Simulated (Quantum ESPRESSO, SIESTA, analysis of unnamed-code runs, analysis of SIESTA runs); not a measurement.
# In_Ca in CaF2 (Fm-3m): how far do the levels depend on the k-points? (SIESTA), part 3 of 3

Question: at which Fermi levels does In_Ca in CaF2 (Fm-3m) change its charge, and how much of the answer depends on the k-points? The model is a cell of 81 host atoms with 1 Ca taken out and 1 In put in.

SIESTA 5.4.2; SIESTA numerical-orbital DFT, PBEsol, DZP basis, PseudoDojo 0.4.1 potentials converted to PSML; charged supercells in a uniform background, point-charge correction with alignment at far sites.

So far. Step 3 (Relaxing each charge state): Against the host's sites the lattice moves most at charge +1 (0.16 Å); the smallest move among the states is 0.04 Å. Step 4 (Corrections and levels): So at this level: (+1/0) at 4.20 eV (4.51 without the correction), in a gap of 6.52 eV.

**5. SIESTA, PBEsol, DZP, 2×2×2**

Level of this step: SIESTA numerical-orbital DFT, PBEsol, DZP basis, PseudoDojo 0.4.1 potentials converted to PSML; single point of a defect supercell at fixed charge in a uniform background (SIESTA).

The k-points change from one point at (¼, ¼, ¼) to 2×2×2 shifted by half a step on the same structures. A defect state disperses through its periodic images, and a carrier in a host band fills it differently at other k-points; both move the energies of the states that hold these electrons.

defect.fdf

```
SystemName                      Ca26InF54
SystemLabel                     defect
NumberOfSpecies                 3
NumberOfAtoms                   81
%block ChemicalSpeciesLabel
  1   20 Ca
  2    9 F
  3   49 In
%endblock ChemicalSpeciesLabel
LatticeConstant                 1.0 Ang
%block LatticeVectors
     0.000474000     8.266131000     8.266131000
     8.266131000     0.000474000     8.266131000
     8.266131000     8.266131000     0.000474000
%endblock LatticeVectors
AtomicCoordinatesFormat         Fractional
%block AtomicCoordinatesAndAtomicSpecies
     0.000377113    -0.000302445    -0.000454641  1
     0.250220671     0.250232648     0.249587086  2
[... 11 atom lines left out ...]
     0.255039936     0.589367504     0.587524940  2
[... 2 atom lines left out ...]
     0.255373580     0.589183706     0.900505842  2
[... 9 atom lines left out ...]
     0.099367590     0.745588211     0.743992573  2
[... 17 atom lines left out ...]
     0.411456413     0.433150272     0.743655898  2
[... 6 atom lines left out ...]
     0.333916585     0.667351785     0.665591852  3
[... 1 atom line left out ...]
     0.411364510     0.745877786     0.743838021  2
[... 26 atom lines left out ...]
     0.750117835     0.749896679     0.750042463  2
%endblock AtomicCoordinatesAndAtomicSpecies
%block kgrid.MonkhorstPack
    2   0   0  0.50
    0   2   0  0.50
    0   0   2  0.50
%endblock kgrid.MonkhorstPack
XC.Functional                   GGA
XC.Authors                      PBEsol
PAO.BasisSize                   DZP
PAO.EnergyShift                 0.005 Ry
Mesh.Cutoff                     300 Ry
NetCharge                       1.0
OccupationFunction              FD
ElectronicTemperature           0.01 eV
MaxSCFIterations                150
SCF.MustConverge                true
SCF.Mixer.Method                Pulay
SCF.Mixer.Weight                0.2
SCF.Mixer.History               10
SCF.DM.Tolerance                1.0e-4
SCF.H.Tolerance                 1.0e-3 eV
WriteForces                     true
Charge.Mulliken                 end
SaveRho                         true
SaveElectrostaticPotential      true
Charge.Hirshfeld                end
Charge.Voronoi                  end
```

On the command line:

```console
$ OMP_NUM_THREADS=1 siesta defect.fdf > defect.out
```

The program printed:

```text
Version         : 5.4.2

                           ***********************
                           *  WELCOME TO SIESTA  *
                           ***********************

[...]
reinit: Reading from file defect.fdf

reinit: -----------------------------------------------------------------------
reinit: System Name: Ca26InF54
reinit: -----------------------------------------------------------------------
reinit: System Label: defect
reinit: -----------------------------------------------------------------------

initatom: Reading input for the pseudopotentials and atomic orbitals ----------
Species number:   1 Atomic number:   20 Label: Ca
Species number:   2 Atomic number:    9 Label: F
Species number:   3 Atomic number:   49 Label: In

[... pseudopotential checks and orbital generation ...]

prinput: Basis input

PAO.BasisType split

%block ChemicalSpeciesLabel
    1   20 Ca                      # Species index, atomic number, species label
    2    9 F                       # Species index, atomic number, species label
    3   49 In                      # Species index, atomic number, species label
%endblock ChemicalSpeciesLabel

%block PAO.Basis                 # Define Basis set
# WARNING: This information might be incomplete!
Ca                    4                    # Species label, number of l-shells
 n=3   0   1                         # n, l, Nzeta
   3.400
   1.000
 n=4   0   2                         # n, l, Nzeta
   9.113      6.702
   1.000      1.000
 n=3   1   1                         # n, l, Nzeta
   3.897
[...]
F                     2                    # Species label, number of l-shells
[...]
3.462      2.100
[...]
3   -0.004739    0.003425    0.011447
[...]
80   -0.005472    0.001154    0.000401
    81    0.003814   -0.002683    0.005948
   Tot   -0.009339   -0.005164    0.019208
   Max    0.024459
   Res    0.006767    sqrt( Sum f_i^2 / 3N )
   Max    0.024459    constrained
[...]
Stress tensor Voigt[x,y,z,yz,xz,xy] (kbar):        0.80        0.88        0.88       -0.15       -0.14       -0.09
(Free)E + p*V (eV/cell)   -65363.2734
Target enthalpy (eV/cell)   -65362.6707
[...]
siesta: Final energy (eV):
siesta:  Band Struct. =  -13715.608283
siesta:       Kinetic =   34327.977216
siesta:       Hartree =   16899.403014
siesta:         Exch. =  -12775.285447
siesta:         Corr. =    -930.464079
siesta:   Exch.-corr. =  -13705.749526
siesta:  Ion-electron =  -67528.451118
siesta:       Ion-ion =  -35355.850248
siesta:         Total =  -65362.670663
siesta:         Fermi =      -9.376080
[...]
siesta: Stress tensor (static) (eV/Ang**3):
siesta:     0.000501   -0.000054   -0.000089
siesta:    -0.000054    0.000551   -0.000095
siesta:    -0.000089   -0.000095    0.000549
[...]
siesta: Cell volume =       1129.534472 Ang**3
[...]
siesta: Pressure (static):
siesta:                Solid            Molecule  Units
siesta:          -0.00000581         -0.00000310  Ry/Bohr**3
siesta:          -0.00053358         -0.00028496  eV/Ang**3
siesta:          -0.85488628         -0.45655122  kBar
[...]
mulliken: Qtot =      650.000

Mulliken Atomic Populations:
Atom #   charge [q] valence [e]  Species
     1     1.288313    8.711687  Ca
     2    -0.647658    7.647658  F
     3    -0.643647    7.643647  F
     4     1.288958    8.711042  Ca
     5    -0.647909    7.647909  F
[...]
7     1.355848    8.644152  Ca
[...]
52     0.553860   12.446140  In
[...]
76     1.356650    8.643350  Ca
[...]
79     1.355707    8.644293  Ca
    80    -0.642861    7.642861  F
    81    -0.647636    7.647636  F
 Total     1.000000

[...]
Job completed
```

On the kept structures the largest force at this level is 0.04 eV/Å, so they are close to rest here too.

By state, in eV; the first energy still holds the atoms taken out or put in:

| charge | moment (μB) | energy over the host, electrons at the valence top | point-charge term | potential shift at far sites | its spread | correction |
| --- | --- | --- | --- | --- | --- | --- |
| 0 | 1 | -747.689 | 0.000 | - | - | 0.000 |
| +1 | 0 | -752.211 | 0.247 | 0.067 | 0.024 | 0.314 |

Against the first level the gap goes from 6.52 to 6.52 eV, and the level that moves most, (+1/0), from 4.20 to 4.21 eV. Both gaps come from the dense mesh of the unit cell, so this step does not test the gap.

**6. Side by side**

Gap and levels in eV, each above its own valence top:

| level of method | gap | (+1/0) | runs |
| --- | --- | --- | --- |
| SIESTA, PBEsol, DZP, k = ¼ | 6.52 | 4.20 | relaxations |
| SIESTA, PBEsol, DZP, 2×2×2 | 6.52 | 4.21 | single points |

**7. What came out**

| Property | Result |
| --- | --- |
| gap of the host (SIESTA, PBEsol) | 6.52 eV |
| largest shift of a level that keeps clear of the band edges, SIESTA, PBEsol, DZP, 2×2×2 | 0.01 eV |
| level (plus 1/0), SIESTA, PBEsol, DZP, k = ¼ | 4.20 eV above the valence top |
| level (plus 1/0), SIESTA, PBEsol, DZP, 2×2×2 | 4.21 eV above the valence top |

**Reading.** At the level trusted most (SIESTA, PBEsol, DZP, 2×2×2) the charge changes at 4.21 eV (+1/0) above the valence top, in a gap of 6.52 eV. Going to PBEsol, DZP, 2×2×2 moves the levels that keep clear of the band edges by at most 0.01 eV. Formation energies are not given at the first level: a reference phase is missing there, or was set aside because this basis describes it badly (a cell off by over 15 % in volume, or a metal left under stress). Only the charges 0 and +1 were placed; others may be stable too. SIESTA's default basis gives Ca no d functions, which their compounds' conduction bands and lattices need. Limits: PBEsol makes the gap too small and tends to spread out bound carriers; spin–orbit coupling, which can matter with heavy atoms, is left out.

[Logs are printed without paths, hosts, clocks, repeated set-up lines and the standing remarks that a program may print on its own settings, such as how far it seeks lower states.]

[Hosts, paths, dates, database ids (printed as entryN), source tags and the programs' standing remarks are cut or masked in the printed files.]

[For some hosts the program warned that the k-mesh of the response run may be too coarse for force constants and the static dielectric constant; such warnings are not shown here.]

[Charge tables in the logs are Mulliken or Hirshfeld populations, whose sizes and signs can differ; where basis functions stand at a vacancy, SIESTA counts their charge against the missing atom's valence.]

[In relaxation paths of CP2K, step 0 can be the structure after the first move, since the trajectory file begins there, and the last row can be the final structure solved once more.]

[This study's Quantum ESPRESSO runs used version 7.5.]
